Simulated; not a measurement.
**From HSE06 to G0W0: SrTiO3 (Tausonite)**

Wanted: the fundamental gap of SrTiO3 (Tausonite) with a many-body correction, and what it costs.

Calculated with an electronic-structure code; HSE06, then G0W0 on it, plane waves, PAW.

**Experimental background.**

- Gap 3.77 eV: direct gap (M0 critical point); spectroscopic ellipsometry, second-derivative fit; 300 K; bulk crystal (commercial single crystal) (“Optical probe of ferroelectric order in bulk and thin film perovskite titanates”, 2013, arxiv:1309.1245).

Report form: the programs' logs are mostly left out.

In doubt: masses and optical values from hybrid runs of this build are listed as unsure (step 3), which bears on the screening that GW takes from such a start.

## Step 1: Starting point

The structure is cubic, space group Pm-3m (No. 221). Conventional cell: a = 3.905 Å, b = 3.905 Å, c = 3.905 Å, α = 90.00°, β = 90.00°, γ = 90.00°. Nearest to Sr lie 12 O at 2.76 Å. Ti has 6 O at 1.95 Å nearest. Nearest to O lie 2 Ti at 1.95 Å and 4 Sr at 2.76 Å. Farther neighbours and most contacts between anions are not listed.

The cell and positions come from the Crystallography Open Database and are kept as given unless a step says otherwise. The default PAW set here is soft_2. Its files were made with PBE.

## Step 2: The starting point: HSE06

HSE06 mixes in a quarter of exact exchange at short range. Exchange couples all pairs of k points, which makes a full band path dear, so levels are read on the mesh and at chosen points.

This step: DFT, HSE06, plane waves, PAW.

Input file input.yaml:

```yaml
crystal:
  lattice:
    - [3.90528, 0.0, 0.0]
    - [0.0, 3.90528, 0.0]
    - [0.0, 0.0, 3.90528]
  atoms:
    - { symbol: Sr, position: [0.5, 0.5, 0.5] }
    - { symbol: Ti, position: [0.0, 0.0, 0.0] }
    - { symbol: O, position: [0.5, 0.0, 0.0] }
    - { symbol: O, position: [0.0, 0.5, 0.0] }
    - { symbol: O, position: [0.0, 0.0, 0.5] }
kpoints:
  mp_grid: { grid: [4, 4, 4] }
  band_path:
    path: [[0.0, 0.0, 0.0], [0.0, 0.5, 0.0], [0.5, 0.5, 0.0], [0.5, 0.5, 0.5]]
    npoints: 1
hamiltonian:
  xc: hse06
scf:
  occupations: { method: fixed }
  n_extra_bands: 5
output:
  eigenvalues: true
  write_density: true
  write_potential: true
  elf: true
  volumetric_format: npy
```

Command:

```sh
dft run input.yaml --threads 3 --pin off --max-ram 92160MiB --backend cuda --events-out ev --progress --plain --runs-dir out --devices 1 --max-vram 13GiB  # rebuilt from the run's record
```

Wall time 19 s (1 × NVIDIA H100 80GB HBM3 (shared by 6 runs) with 3 threads of AMD EPYC 7R13 (Zen 3), shared host); peak memory 1.1 GiB.

Numbers from this step:

```
gap                     : 3.325 eV
valence top at          : R
conduction bottom at    : Γ
least direct gap        : 3.702 eV
exact-exchange fraction : 0.25
```

The gap is indirect, with the least direct gap 0.38 eV higher.

ELF in the ac plane at fractional y = 0.000, with atoms of Ti and O within 0.2 Å of it. It is the smooth field of the valence electrons, not physical close to the nuclei.

Values, 14 rows by 14 columns, each cell a mean:
```
0.26 0.51 0.54 0.23 0.55 0.81 0.67 0.54 0.72 0.78 0.40 0.29 0.61 0.43
0.62 0.59 0.34 0.14 0.47 0.79 0.81 0.79 0.81 0.73 0.34 0.15 0.45 0.61
0.34 0.26 0.11 0.08 0.27 0.60 0.73 0.76 0.71 0.50 0.19 0.08 0.15 0.29
0.42 0.39 0.30 0.15 0.11 0.26 0.43 0.50 0.39 0.19 0.10 0.19 0.34 0.40
0.78 0.77 0.68 0.41 0.14 0.07 0.12 0.15 0.10 0.08 0.19 0.50 0.73 0.78
0.62 0.75 0.80 0.64 0.29 0.06 0.03 0.03 0.03 0.10 0.39 0.71 0.81 0.72
0.32 0.62 0.81 0.71 0.39 0.07 0.02 0.02 0.03 0.15 0.50 0.76 0.79 0.54
0.54 0.72 0.81 0.67 0.32 0.06 0.02 0.02 0.03 0.12 0.43 0.73 0.81 0.67
0.79 0.81 0.75 0.50 0.18 0.05 0.06 0.07 0.06 0.07 0.26 0.60 0.79 0.81
0.57 0.54 0.42 0.21 0.10 0.18 0.32 0.39 0.29 0.14 0.11 0.27 0.47 0.55
0.27 0.21 0.11 0.08 0.21 0.50 0.67 0.71 0.64 0.41 0.15 0.08 0.14 0.23
0.59 0.51 0.24 0.11 0.42 0.75 0.81 0.81 0.80 0.68 0.30 0.11 0.34 0.54
0.38 0.57 0.51 0.21 0.54 0.81 0.72 0.62 0.75 0.77 0.39 0.26 0.59 0.51
0.06 0.38 0.59 0.27 0.57 0.79 0.54 0.32 0.62 0.78 0.42 0.34 0.62 0.26
```
Columns run along a (3.9 Å), rows up along c (3.9 Å). Atoms in or near the plane, at fractional coordinates: Ti at (0.00, 0.00), O at (0.50, 0.00), O at (0.00, 0.50).

Electrostatic potential energy in the ac plane at fractional y = 0.000, with atoms of Ti and O within 0.2 Å of it. With pseudopotentials it is smooth inside the atoms' cores, unlike the true potential.

Ten even steps from '0' (-35 eV) to '9' (15 eV), each cell a mean:
```
11268410157521
12478743588632
45789998999865
78899999999987
46999999999985
02699999999951
00599999999830
01699999999941
34899999999974
78999999999988
56789999999876
23579865698742
11368410268521
01257300047411
```
Columns run along a (3.9 Å; values clipped at the 3rd and 97th percentile), rows up along c (3.9 Å). Atoms in or near the plane, at fractional coordinates: Ti at (0.00, 0.00), O at (0.50, 0.00), O at (0.00, 0.50).

## Step 3: The quasiparticle correction

Now the one-shot GW correction: screening in the RPA, then the self-energy of the levels asked for.

This step: G0W0 on HSE06, plane waves, PAW.

input.yaml, the sections that differ from step 2:

```yaml
kpoints:
  mp_grid: { grid: [4, 4, 4] }
scf:
  occupations: { method: fixed }
gw:
  n_empty_bands: 177
  ecut_chi: 120
  qp_bands: [v2, c2]
  qp_kpoints: band_edges
  screening: { model: contour_deformation }
# crystal, hamiltonian: as in step 2
# output: removed
```

Run time: 23 s. Hardware: 1 × NVIDIA H100 80GB HBM3 (shared by 6 runs) with 3 threads; peak memory 1.3 GiB; 24 s of CPU time.

Numbers from this step:

```
bands summed                                 : 197
RPA ε∞ on this mesh (eigenvalues)            : 4.566, 4.566, 4.566
plane waves in the screening matrix          : 179
q-points in the mesh                         : 64
G0W0 gap on the mesh                         : 3.711 eV
k of the valence top                         : -0.5, -0.5, -0.5
k of the conduction bottom                   : 0, 0, 0
starting gap on the mesh                     : 3.325 eV
Z at the valence top                         : 0.7650
Z at the conduction bottom                   : 0.7809
least direct G0W0 gap on the computed points : 4.102 eV
```

The gap on the mesh goes from 3.32 eV to 3.71 eV, a correction of +0.39 eV. Between the two edge states, bare exchange in place of the xc potential would open the gap by 10.69 eV, and correlation takes back 10.30 eV.

Limits: finite bands, cutoff and mesh; no spin-orbit coupling; coarse k mesh. v1 is the top filled band, c1 the lowest empty one. The levels before and after the correction (eV, zero at the valence-band top of each column):

```
       conduction bottom  valence top
HSE06               3.32         0.00
 G0W0               3.71         0.00
```

```
                        level  occupation  energy (eV)
HSE06                 Γ v2-v1           2       -0.377
HSE06                 Γ c1-c2           0        3.325
HSE06  (-0.5 -0.5 -0.5) v2-v1           2        0.000
HSE06  (-0.5 -0.5 -0.5) c1-c2           0        6.260
 G0W0                 Γ v2-v1           2       -0.391
 G0W0                 Γ c1-c2           0        3.711
 G0W0  (-0.5 -0.5 -0.5) v2-v1           2        0.000
 G0W0  (-0.5 -0.5 -0.5) c1-c2           0        6.648
```

The parts of the quasiparticle energy at the two band edges (eV; QP = start + Σx + Σc − Vxc):

```
 run               edge  start      Σx     Σc     Vxc     Z     QP
G0W0        valence top   8.97  -26.14   4.34  -22.11  0.77   9.29
G0W0  conduction bottom  12.30  -12.00  -5.96  -18.66  0.78  13.00
```

For a hybrid start, Vxc holds its share of exact exchange.

## Step 4: Summary of results

- HSE06 gap: 3.32 eV, indirect
- G0W0 gap on the mesh: 3.71 eV, from k = (-0.500, -0.500, -0.500) to k = Γ
- GW settings: 4×4×4 mesh, 177 empty bands, screening to 120 eV
- known limits: not at the basis limit; no spin-orbit coupling; coarse k mesh

**Reading.** G0W0 changes the gap by +0.39 eV, from 3.32 eV to 3.71 eV on the mesh: the valence edge shifts by +0.32 eV and the conduction edge by +0.70 eV on the run's own scale. Z is 0.77 and 0.78 at the edges, as usual for well-defined quasiparticles. Bands and cutoff are finite, so the gap is not at the basis limit. The miss can reach some tenths of an eV and take either sign; the mesh is an error of its own. Against experiment, by G0W0@HSE06: the direct gap of 4.10 eV lies +0.33 eV from the measured 3.77 eV (direct, 300 K, 2013). An exciton line or allowed optical edge lies below the quasiparticle gap by the binding energy; a forbidden edge can push the onset above it. The calculation has static nuclei and no excitons; a measured gap holds zero-point and thermal motion, which mostly lowers it. The 4×4×4 mesh is coarse for this cell (its supercell is 16 Å along the shortest edge). The RPA ε∞ on it, from the HSE06 start, is 4.57; such meshes misread the long-range screening, most where the gap is narrow. This is the ideal cubic cell; many perovskites, halides above all, are cubic only on average, and local tilts or off-centring can widen the gap. The many-body steps are scalar-relativistic: spin-orbit coupling is not in them.

[Paths, hosts, dates, memory and timing lines, banners, echoed tables and standing remarks are left out of the program output.]

[Logs are printed without paths, hosts, clocks, repeated set-up lines and the standing remarks that a program may print on its own settings, such as how far it seeks lower states.]

[Runs of the session that timed out or met a known fault of the program may be left out.]

[Cells called generated may have been cut or substituted from an entry of the Crystallography Open Database or the Materials Project.]

[Hosts, paths, dates, database ids (printed as entryN), source tags and the programs' standing remarks are cut or masked in the printed files.]
